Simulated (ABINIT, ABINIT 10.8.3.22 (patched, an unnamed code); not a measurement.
## A GW run on SrCl2 (Fm-3m) in ABINIT, with inputs changed

A base run on SrCl2 (Fm-3m), then changed inputs.

Main program and level: ABINIT 10.8.3.22 (patched build); PBE and many-body steps on it, plane waves.

## 1. The starting structure

Symmetry: Fm-3m, No. 225, cubic system. The conventional cell has a = 6.977 Å, b = 6.977 Å, c = 6.977 Å, α = 90.00°, β = 90.00°, γ = 90.00°. Sr has 8 Cl at 3.02 Å nearest. Nearest to Cl lie 4 Sr at 3.02 Å. Farther neighbours and most contacts between anions are not listed.

Coordinates:

```cif
data_structure
_symmetry_space_group_name_H-M 'P 1'
_symmetry_Int_Tables_number 1
_cell_length_a 4.9333
_cell_length_b 4.9333
_cell_length_c 4.9333
_cell_angle_alpha 60.000
_cell_angle_beta 60.000
_cell_angle_gamma 60.000
_cell_volume 84.90
loop_
_atom_site_label
_atom_site_type_symbol
_atom_site_fract_x
_atom_site_fract_y
_atom_site_fract_z
_atom_site_occupancy
Sr1 Sr 0.00000 0.00000 0.00000 1
Cl2 Cl 0.25000 0.25000 0.25000 1
Cl3 Cl 0.75000 0.75000 0.75000 1
```

The cell and positions come from the Crystallography Open Database and are kept as given unless a step says otherwise.

## 2. Screening, 2×2×2 mesh, 68 bands, screening to 114.3 eV

This step: ABINIT 10.8.3.22 (patched build); RPA screening on PBE, plane waves, norm-conserving pseudopotentials.

The RPA dielectric matrix is built and inverted for each q.

File run.abi:

```
acell 3*1.0 Angstrom
rprim 
  -0.000000000000 3.488350000000 3.488350000000
  3.488350000000 -0.000000000000 3.488350000000
  3.488350000000 3.488350000000 -0.000000000000
ntypat 2
znucl 38 17
natom 3
typat 1 2 2
xred 
  0.000000000000 0.000000000000 0.000000000000
  0.250000000000 0.250000000000 0.250000000000
  0.750000000000 0.750000000000 0.750000000000
pp_dirpath "pseudos"
pseudos "Sr.upf, Cl.upf"
ecut 28
ngkpt 2 2 2
nshiftk 1
shiftk 0 0 0
kptopt 1
chksymbreak 0
istwfk *1
occopt 1
irdwfk 1
optdriver 3
nband 68
ecuteps 4.2
inclvkb 2
awtr 1
symchi 1
indata_prefix "in"
outdata_prefix "out"
tmpdata_prefix "tmp"
```

Run with:

```bash
abinit run.abi > log
```

The program printed:

```text
.Version 10.8.3.22 of ABINIT. v10.8.2 released Aug 2026.

 Symmetries : space group Fm -3 m (#225); Bravais cF (face-center cubic)
[... echo of the input left out ...]
== DATASET  1 ==================================================================
-   mpi_nproc: 1, omp_nthreads: -1 (-1 if OMP is not activated)

--- !DatasetInfo
iteration_state: {dtset: 1, }
dimensions: {natom: 3, nkpt: 3, mband: 68, nsppol: 1, nspinor: 1, nspden: 1, mpw: 4088, }
cutoff_energies: {ecut:  28.0, pawecutdg:  -1.0, }
electrons: {nelect:   2.40000000E+01, charge:   0.00000000E+00, occopt:   1.00000000E+00, tsmear:   1.00000000E-02, }

 SCREENING: Calculation of the susceptibility and dielectric matrices

 Based on a program developped by R.W. Godby, V. Olevano, G. Onida, and L. Reining.
 Incorporated in ABINIT by V. Olevano, G.-M. Rignanese, and M. Torrent.
.Using double precision arithmetic ; gwpc =  8

[... cell and pseudopotentials left out ...]
--------------------------------------------------------------------------------

 ==== K-mesh for the wavefunctions ====
 Number of points in the irreducible wedge :     3
[... list of points left out ...]
 Together with 48 symmetry operations and time-reversal symmetry
 yields     8 points in the full Brillouin Zone.

 ==== Q-mesh for the screening function ====
 Number of points in the irreducible wedge :     3
[... list of points left out ...]
 Together with 48 symmetry operations and time-reversal symmetry
 yields     8 points in the full Brillouin Zone.

 setmesh: FFT mesh size selected  =    32x   32x   32
          total number of points  =        32768

 vcoul_init : cutoff-mode = AUXILIARY_FUNCTION
 q-points for optical limit:   1
     1)      0.000010    0.000020    0.000030

- screening: taking advantage of time-reversal symmetry
- Maximum band index for partially occupied states nbvw = 12
- Remaining bands to be divided among processors   nbcw = 56
- Number of bands treated by each node ~56

 Number of electrons calculated from density =   24.0000; Expected =   24.0000
 average of density, n =  0.041891
 r_s =    1.7862
 omega_plasma =   19.7432 [eV]

 calculating chi0 at frequencies [eV] :
  1    0.000000E+00    0.000000E+00
  2    0.000000E+00    1.974321E+01

--------------------------------------------------------------------------------
  q-point number  1        q = ( 0.000000, 0.000000, 0.000000) [r.l.u.]
--------------------------------------------------------------------------------
[... chi0 elements left out ...]
 For q-point:  0.000010 0.000020 0.000030
  dielectric constant =   2.8636
  dielectric constant without local fields =   3.3705

  Average fulfillment of the sum rule on Im[epsilon] for q-point    1 :     60.57  [%]
[... wings left out ...]
  q-point number  2        q = ( 0.500000, 0.000000, 0.000000) [r.l.u.]
--------------------------------------------------------------------------------
[... chi0 elements left out ...]
  Average fulfillment of the sum rule on Im[epsilon] for q-point    2 :     69.26  [%]

 [... 1 further q-points ...]
```

The job ended after 10 s (1 MPI rank of Arm Neoverse V1, shared host; peak memory 0.2 GiB).

Numbers from this step:

```
ε∞ with local fields, on this mesh, along the program's q direction : 2.864
the same without local fields                                       : 3.370
plasma frequency                                                    : 19.74 eV
plane waves in the screening matrix                                 : 259
```

Local fields lower ε∞ by 15 %. On a Γ-centred mesh this coarse the value itself is usually too large, while a short band sum pulls it down.

## 3. Base

The self-energy is evaluated for the states that the input lists, and the levels follow from it, in one-shot runs by the linearised quasiparticle equation.

This step: G0W0 on PBE, plane waves, norm-conserving pseudopotentials.

run.abi, as its differences from that of step 2:

```diff
@@ -24,8 +24,17 @@
 irdwfk 1
-optdriver 3
+optdriver 4
 nband 68
+gwcalctyp 0
+ecutsigx 28
+symsigma 1
+nkptgw 2
+kptgw 
+  0.5000000000 0.5000000000 0.0000000000
+  0.0000000000 0.0000000000 0.0000000000
+bdgw 
+  10 14
+  10 15
 ecuteps 4.2
-inclvkb 2
-awtr 1
-symchi 1
+irdscr 1
+ppmodel 1
 indata_prefix "in"
```

Run with:

```bash
abinit run.abi > log
```

The program printed:

```text
.Version 10.8.3.22 of ABINIT. v10.8.2 released Aug 2026.

 Symmetries : space group Fm -3 m (#225); Bravais cF (face-center cubic)
[... echo of the input left out ...]
== DATASET  1 ==================================================================
-   mpi_nproc: 1, omp_nthreads: -1 (-1 if OMP is not activated)

--- !DatasetInfo
iteration_state: {dtset: 1, }
dimensions: {natom: 3, nkpt: 3, mband: 68, nsppol: 1, nspinor: 1, nspden: 1, mpw: 4088, }
cutoff_energies: {ecut:  28.0, pawecutdg:  -1.0, }
electrons: {nelect:   2.40000000E+01, charge:   0.00000000E+00, occopt:   1.00000000E+00, tsmear:   1.00000000E-02, }

 SIGMA: Calculation of the GW corrections

 Based on a program developped by R.W. Godby, V. Olevano, G. Onida, and L. Reining.
 Incorporated in ABINIT by V. Olevano, G.-M. Rignanese, and M. Torrent.
.Using double precision arithmetic ; gwpc =  8

[... cell and pseudopotentials left out ...]
--------------------------------------------------------------------------------

 ==== K-mesh for the wavefunctions ====
 Number of points in the irreducible wedge :     3
[... list of points left out ...]
 Together with 48 symmetry operations and time-reversal symmetry
 yields     8 points in the full Brillouin Zone.

 ==== Q-mesh for screening function ====
 Number of points in the irreducible wedge :     3
[... list of points left out ...]
 Together with 48 symmetry operations and time-reversal symmetry
 yields     8 points in the full Brillouin Zone.

 vcoul_init : cutoff-mode = AUXILIARY_FUNCTION
 q-points for optical limit:   1
     1)      0.000010    0.000020    0.000030
 setmesh: FFT mesh size selected  =    45x   45x   45
          total number of points  =        91125

 Number of electrons calculated from density =   24.0000; Expected =   24.0000
 average of density, n =  0.041891
 r_s =    1.7862
 omega_plasma =   19.7432 [eV]

 === KS Band Gaps ===
  >>>> For spin  1
   Minimum direct gap =   5.5119 [eV], located at k-point      :   0.5000  0.5000  0.0000
   Fundamental gap    =   5.3429 [eV], Top of valence bands at :   0.5000  0.5000  0.0000
                                       Bottom of conduction at :   0.0000  0.0000  0.0000
 SIGMA fundamental parameters:
 PLASMON POLE MODEL  1
 number of plane-waves for SigmaX                 4015
 number of plane-waves for SigmaC and W            259
 number of plane-waves for wavefunctions          4015
 number of bands                                    68
 number of independent spin polarizations            1
 number of spinorial components                      1
 number of k-points in IBZ                           3
 number of q-points in IBZ                           3
 number of symmetry operations                      48
 number of k-points in BZ                            8
 number of q-points in BZ                            8
 number of frequencies for dSigma/dE                 9
 frequency step for dSigma/dE [eV]                0.25
 number of omega for Sigma on real axis              0
 max omega for Sigma on real axis  [eV]           0.00
 zcut for avoiding poles [eV]                     0.10

 EPSILON^-1 parameters (SCR file):
 dimension of the eps^-1 matrix on file            259
 dimension of the eps^-1 matrix used               259
 number of plane-waves for wavefunctions          4015
 number of bands                                    68
 number of q-points in IBZ                           3
 number of frequencies                               2
 number of real frequencies                          1
 number of imag frequencies                          1

 matrix elements of self-energy operator (all in [eV])

 Perturbative Calculation

--- !SelfEnergy_ee
iteration_state: {dtset: 1, }
kpoint     : [   0.500,    0.500,    0.000, ]
spin       : 1
KS_gap     :    5.512
QP_gap     :    7.830
Delta_QP_KS:    2.318
data: !SigmaeeData |
     Band     E0 <VxcDFT>   SigX SigC(E0)      Z dSigC/dE  Sig(E)    E-E0       E
       10   1.271 -14.390 -18.136   2.509   0.812  -0.232 -15.394  -1.004   0.267
       11   1.271 -14.390 -18.136   2.509   0.812  -0.232 -15.394  -1.004   0.267
       12   1.668 -14.805 -18.519   2.521   0.811  -0.232 -15.773  -0.968   0.699
       13   7.179  -8.452  -4.054  -2.836   0.864  -0.158  -7.103   1.350   8.529
       14   8.722 -11.003  -5.545  -3.057   0.855  -0.170  -8.951   2.052  10.774

--- !SelfEnergy_ee
iteration_state: {dtset: 1, }
kpoint     : [   0.000,    0.000,    0.000, ]
spin       : 1
KS_gap     :    5.677
QP_gap     :    7.662
Delta_QP_KS:    1.985
data: !SigmaeeData |
     Band     E0 <VxcDFT>   SigX SigC(E0)      Z dSigC/dE  Sig(E)    E-E0       E
       10   1.333 -14.472 -18.305   2.556   0.812  -0.232 -15.508  -1.036   0.297
       11   1.333 -14.472 -18.305   2.556   0.812  -0.232 -15.508  -1.036   0.297
       12   1.333 -14.472 -18.305   2.556   0.812  -0.232 -15.508  -1.036   0.297
       13   7.010  -7.720  -3.616  -3.005   0.864  -0.158  -6.771   0.949   7.960
       14   7.776  -9.730  -4.691  -2.946   0.860  -0.163  -7.930   1.800   9.575
       15   7.776  -9.730  -4.691  -2.946   0.860  -0.163  -7.930   1.800   9.575

== END DATASET(S) ==============================================================
================================================================================

 -outvars: echo values of variables after computation  --------
           etotal      0.0000000000E+00
            nband          68
             nkpt           3
          spgroup         225
 [... the other variables as echoed above ...]

 Calculation completed.
```

Elapsed: 12 s, on 1 MPI rank; peak memory 0.22 GiB.

Numbers from this step:

```
G0W0 gap on the points computed              : 7.261 eV
starting gap on the mesh                     : 5.343 eV
k of the valence top                         : 0.5, 0.5, 0
k of the conduction bottom                   : 0, 0, 0
Z at the valence top                         : 0.811
Z at the conduction bottom                   : 0.864
least direct G0W0 gap on the computed points : 7.663 eV
```

The gap on the mesh goes from 5.34 eV to 7.26 eV, a correction of +1.92 eV.

[end of part 1 of 2]

[Paths, hosts, dates, memory and timing lines, banners, echoed tables and standing remarks are left out of the program output.]

[Logs are printed without paths, hosts, clocks, repeated set-up lines and the standing remarks that a program may print on its own settings, such as how far it seeks lower states.]

[Runs of the session that timed out or met a known fault of the program may be left out.]

[Hosts, paths, dates, database ids (printed as entryN), source tags and the programs' standing remarks are cut or masked in the printed files.]

[G0W0 gaps are taken among the corrected bands and points alone; a level outside them can change the order at an edge.]

[Where the unnamed code stands beside ABINIT at settings called matched, ABINIT's density can come from a denser mesh and the files from another edition; pairs whose starting gaps differed by over 0.03 eV were left out, so agreement reads better than it is.]
